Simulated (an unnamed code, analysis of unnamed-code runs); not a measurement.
# Migration in Li2O (Fm-3m): H transfer from O to O, charge +1, part 5 of 5

Wanted: path and barrier of a jump of H in Li2O (Fm-3m) at charge +1. The case: H transfer from O to O, in a cell of 81 host atoms with 1 H put in.

unnamed code; plane-wave PAW DFT, PBEsol; nudged elastic band between two relaxed defect structures at fixed charge in a uniform background; PAW set soft_1.

So far, barrier forward (eV): step 4 (nudged elastic band, charge +1, PBEsol) 0.446; step 6 (barrier from single points, PBEsol, denser k-mesh) 0.463; step 8 (barrier from single points, r2SCAN) 0.623.

### 9. Single point at the top of the path, PBEsol (continued)

Level of this step: plane-wave PAW DFT, PBEsol; single point of a defect supercell on a structure of the PBEsol path; PAW set soft_1 (unnamed code).

Valence density in the ac plane at fractional y = 0.333, through the centre, with atoms of O and H within 0.45 Å of it. It is the smooth field of the valence electrons, not physical close to the nuclei.

Values in e/Å³, 13 rows by 16 columns, each cell a mean:
```
4.0 1.4 0.2 0.1 0.6 2.7 1.7 0.3 0.1 0.4 2.8 3.3 0.6 0.1 0.2 1.4
0.3 0.4 0.1 0.1 0.1 0.2 0.3 0.2 0.1 0.1 0.2 0.4 0.3 0.1 0.1 0.1
0.2 0.1 0.1 0.1 0.2 0.3 0.2 0.1 0.2 0.3 0.2 0.1 0.1 0.1 0.2 0.3
2.1 0.3 0.1 0.1 0.7 3.0 2.0 0.6 0.7 2.7 2.3 0.3 0.1 0.1 0.6 2.9
5.3 1.2 0.1 0.1 0.3 3.0 5.0 1.4 0.9 2.5 5.4 1.5 0.1 0.1 0.3 2.7
0.8 0.6 0.2 0.1 0.1 0.3 0.8 0.5 0.2 0.3 0.7 0.6 0.2 0.1 0.1 0.3
0.1 0.1 0.1 0.1 0.2 0.1 0.1 0.1 0.1 0.1 0.1 0.1 0.1 0.1 0.2 0.2
0.9 0.2 0.1 0.3 1.3 1.5 0.3 0.1 0.2 0.6 1.1 0.4 0.2 0.1 0.6 1.8
5.2 0.8 0.1 0.2 2.0 6.1 2.3 0.2 0.1 1.0 5.2 3.7 0.5 0.1 0.5 4.2
1.7 0.8 0.2 0.1 0.3 1.3 1.3 0.3 0.1 0.2 1.4 2.5 0.7 0.1 0.1 0.6
0.1 0.2 0.1 0.1 0.1 0.1 0.2 0.1 0.1 0.1 0.1 0.2 0.2 0.1 0.1 0.1
0.3 0.2 0.1 0.3 0.9 0.7 0.2 0.1 0.2 0.5 0.5 0.2 0.2 0.1 0.3 0.6
4.0 0.6 0.1 0.3 2.8 5.5 1.4 0.2 0.2 1.3 4.8 2.3 0.3 0.1 0.5 3.5
```
Columns run along a (9.7 Å), rows up along c (9.7 Å). Atoms in or near the plane, at fractional coordinates: O at (0.01, 0.00), O at (0.00, 0.34), O at (0.00, 0.67), O at (0.33, 0.01), O at (0.33, 0.34), O at (0.37, 0.67), O at (0.67, 0.00), O at (0.67, 0.32), O at (0.63, 0.67), H at (0.50, 0.67).

Electrostatic potential energy in the ac plane at fractional y = 0.333, through the centre, with atoms of O and H within 0.45 Å of it. With pseudopotentials it is smooth inside the atoms' cores, unlike the true potential.

Ten even steps from '_' (-35 eV) to '@' (7 eV), each cell a mean:
```
____**@@@@@@@@%%==__..##@@@@@@@@%%::__..##@@@@@@@@%%--
++==##@@@@%%%%@@@@####@@@@@@%%%%@@%%++==%%@@@@%%%%@@@@
@@@@@@@@@@%%##%%@@@@@@@@@@@@%%##%%@@@@@@@@@@@@%%##%%@@
@@@@@@@@@@@@%%%%@@@@@@@@@@@@@@%%%%@@@@@@@@@@@@@@%%%%@@
@@%%%%%%@@@@@@@@@@@@@@@@@@@@@@@@@@@@@@@@%%%%@@@@@@@@@@
@@@@%%##%%@@@@@@@@%%@@@@@@@@@@@@%%@@@@@@%%##%%@@@@@@%%
==%%@@@@%%@@@@@@==..--####**%%==..--%%@@@@%%@@@@@@==::
__--%%@@@@@@@@@@==____::++..----____::%%@@@@@@@@@@++__
__..**@@@@@@@@@@%%--____++++==##::__..**@@@@@@@@@@%%--
**++%%@@@@%%%%@@@@@@**++%%@@%%@@%%++++%%@@@@@@%%%%@@@@
@@@@@@@@@@%%##%%@@@@@@@@@@@@@@@@@@@@@@@@@@@@@@%%##%%@@
@@@@@@@@@@@@%%%%@@@@@@@@@@@@@@@@@@@@@@@@@@@@@@@@%%%%@@
@@@@%%%%@@@@@@@@@@@@@@%%%%@@@@@@@@@@@@@@%%%%@@@@@@@@@@
@@@@%%##%%@@@@%%%%@@@@%%##%%@@@@@@@@@@@@%%##%%@@@@%%%%
--%%@@@@@@@@@@==..--##@@%%%%@@@@**--++%%@@%%@@@@@@--..
__--@@@@@@@@@@++____::%%@@@@@@@@++____--%%@@@@@@@@==__
__..##@@@@@@@@%%==__..##@@@@@@@@%%::__..**@@@@@@@@%%--
****@@@@@@%%%%@@@@##++%%@@@@%%%%@@%%==--##@@@@%%%%@@@@
@@@@@@@@@@%%##%%@@@@@@@@@@@@%%##%%@@@@@@@@@@@@%%##%%@@
@@@@@@@@@@@@%%%%@@@@@@@@@@@@@@%%%%@@@@@@@@@@@@@@%%%%@@
@@@@##%%@@@@@@@@@@@@@@##%%@@@@@@@@@@@@@@%%%%@@@@@@@@@@
@@@@%%##%%@@@@%%##@@@@%%##%%@@@@@@@@@@@@%%##%%@@@@@@@@
==%%@@@@@@@@@@--..::##@@@@@@@@@@==::==%%@@%%%%@@@@++::
__::%%@@@@@@@@==____::@@@@@@@@@@==____--@@@@@@@@@@++__
```
Columns run along a (9.7 Å; values clipped at the 3rd and 97th percentile), rows up along c (9.7 Å). Atoms in or near the plane, at fractional coordinates: O at (0.01, 0.00), O at (0.00, 0.34), O at (0.00, 0.67), O at (0.33, 0.01), O at (0.33, 0.34), O at (0.37, 0.67), O at (0.67, 0.00), O at (0.67, 0.32), O at (0.63, 0.67), H at (0.50, 0.67).

ELF in the ac plane at fractional y = 0.333, through the centre, with atoms of O and H within 0.45 Å of it. It is the smooth field of the valence electrons, not physical close to the nuclei.

Values, 13 rows by 16 columns, each cell a mean:
```
0.69 0.79 0.31 0.10 0.55 0.74 0.80 0.45 0.07 0.45 0.72 0.74 0.69 0.11 0.23 0.70
0.45 0.51 0.27 0.03 0.06 0.28 0.39 0.22 0.04 0.05 0.32 0.52 0.43 0.09 0.03 0.16
0.22 0.05 0.03 0.13 0.40 0.42 0.16 0.07 0.31 0.44 0.27 0.06 0.04 0.07 0.37 0.43
0.73 0.40 0.05 0.20 0.73 0.76 0.66 0.50 0.64 0.76 0.74 0.47 0.07 0.12 0.70 0.76
0.61 0.78 0.30 0.07 0.49 0.71 0.62 0.75 0.69 0.69 0.60 0.76 0.32 0.07 0.47 0.73
0.66 0.67 0.25 0.03 0.07 0.42 0.68 0.61 0.22 0.26 0.61 0.70 0.36 0.03 0.05 0.33
0.13 0.08 0.06 0.15 0.23 0.19 0.08 0.09 0.08 0.13 0.15 0.10 0.05 0.09 0.23 0.21
0.64 0.19 0.04 0.48 0.78 0.74 0.39 0.06 0.21 0.70 0.72 0.45 0.08 0.14 0.71 0.77
0.61 0.70 0.15 0.34 0.76 0.54 0.75 0.37 0.17 0.72 0.62 0.69 0.53 0.11 0.60 0.68
0.77 0.74 0.23 0.05 0.34 0.72 0.78 0.50 0.05 0.25 0.69 0.78 0.72 0.13 0.11 0.55
0.20 0.20 0.09 0.08 0.10 0.16 0.21 0.15 0.05 0.06 0.15 0.31 0.29 0.08 0.05 0.08
0.43 0.08 0.04 0.48 0.72 0.60 0.19 0.04 0.23 0.61 0.58 0.25 0.05 0.07 0.50 0.63
0.66 0.59 0.11 0.47 0.76 0.58 0.71 0.22 0.26 0.77 0.64 0.72 0.36 0.08 0.64 0.74
```
Columns run along a (9.7 Å), rows up along c (9.7 Å). Atoms in or near the plane, at fractional coordinates: O at (0.01, 0.00), O at (0.00, 0.34), O at (0.00, 0.67), O at (0.33, 0.01), O at (0.33, 0.34), O at (0.37, 0.67), O at (0.67, 0.00), O at (0.67, 0.32), O at (0.63, 0.67), H at (0.50, 0.67).

The distance between the highest filled and the lowest empty level goes from 4.79 eV at the start to 5.31 eV at the top.

### 10. Results

| Quantity | Value |
| --- | --- |
| barrier forward | 0.45 eV |
| barrier backward | 0.45 eV |
| end less start | 0.00 eV |
| hop length | 1.79 Å |
| band iterations, as the log counts them | 10 |
| barrier from single points, PBEsol, denser k-mesh | 0.46 eV |
| barrier from single points, r2SCAN | 0.62 eV |

**Reading.** The top of the band lies 0.45 eV above the start and 0.45 eV above the end, which are alike in energy and neighbours. For hydrogen, zero-point energy and tunnelling change the rate much, so no rate follows from this barrier alone. Across functionals on this path (PBEsol 0.446 and r2SCAN 0.623 eV) the forward values spread by 0.177 eV. The order of the top as a saddle was not checked for all atoms, so a bent path could be lower. No image-charge correction is applied; it largely cancels along a path if the charge stays localised alike. Limits: one k-point off the zone centre stands for the whole zone.

Wall times in the study that this comes from, which may hold more runs than are used here (unnamed code), on shared hosts:

| run | level | formula | atoms | charge | k-mesh | cutoff | hardware | runs | wall time |
| --- | --- | --- | --- | --- | --- | --- | --- | --- | --- |
| cell relaxation | PBEsol | Li2O | 3 | 0 | 10×10×10 | 420 eV | 4 threads of Arm Neoverse V2 | 1 | 4.2 s |
| relaxation of atoms | PBEsol | Li54HO27 | 82 | +1 | 1×1×1 | 420 eV | 4 threads of Arm Neoverse V1 | 2 | 2.1 min each |
| nudged elastic band | PBEsol | Li54HO27 | 82 | +1 | 1×1×1 | 420 eV | 4 threads of Arm Neoverse V1 | 1 | 9.4 min |
| SCF | PBEsol | Li54HO27 | 82 | +1 | 2×2×2 | 420 eV | 4 threads of Arm Neoverse V1 | 3 | 28 to 29 s each |
| SCF | r2SCAN | Li54HO27 | 82 | +1 | 1×1×1 | 500 eV | 4 threads of Arm Neoverse V1 | 3 | 17 to 18 s each |
| SCF | PBEsol | Li54HO27 | 82 | +1 | 1×1×1 | 420 eV | 4 threads of Arm Neoverse V1 | 1 | 16 s |
| phonons of some atoms | PBEsol | Li54HO27 | 82 | +1 | 1×1×1 | 420 eV | 4 threads of Arm Neoverse V1 | 2 | 59 to 60 s each |
| relaxation of atoms | PBEsol, spin-polarised | Li54HO27 | 82 | 0 | 1×1×1 | 420 eV | 4 threads of Arm Neoverse V1 | 2 | 3 to 3.2 min each |

[Logs are printed without paths, hosts, clocks, repeated set-up lines and the standing remarks that a program may print on its own settings, such as how far it seeks lower states.]

[Hosts, paths, dates, database ids (printed as entryN), source tags and the programs' standing remarks are cut or masked in the printed files.]
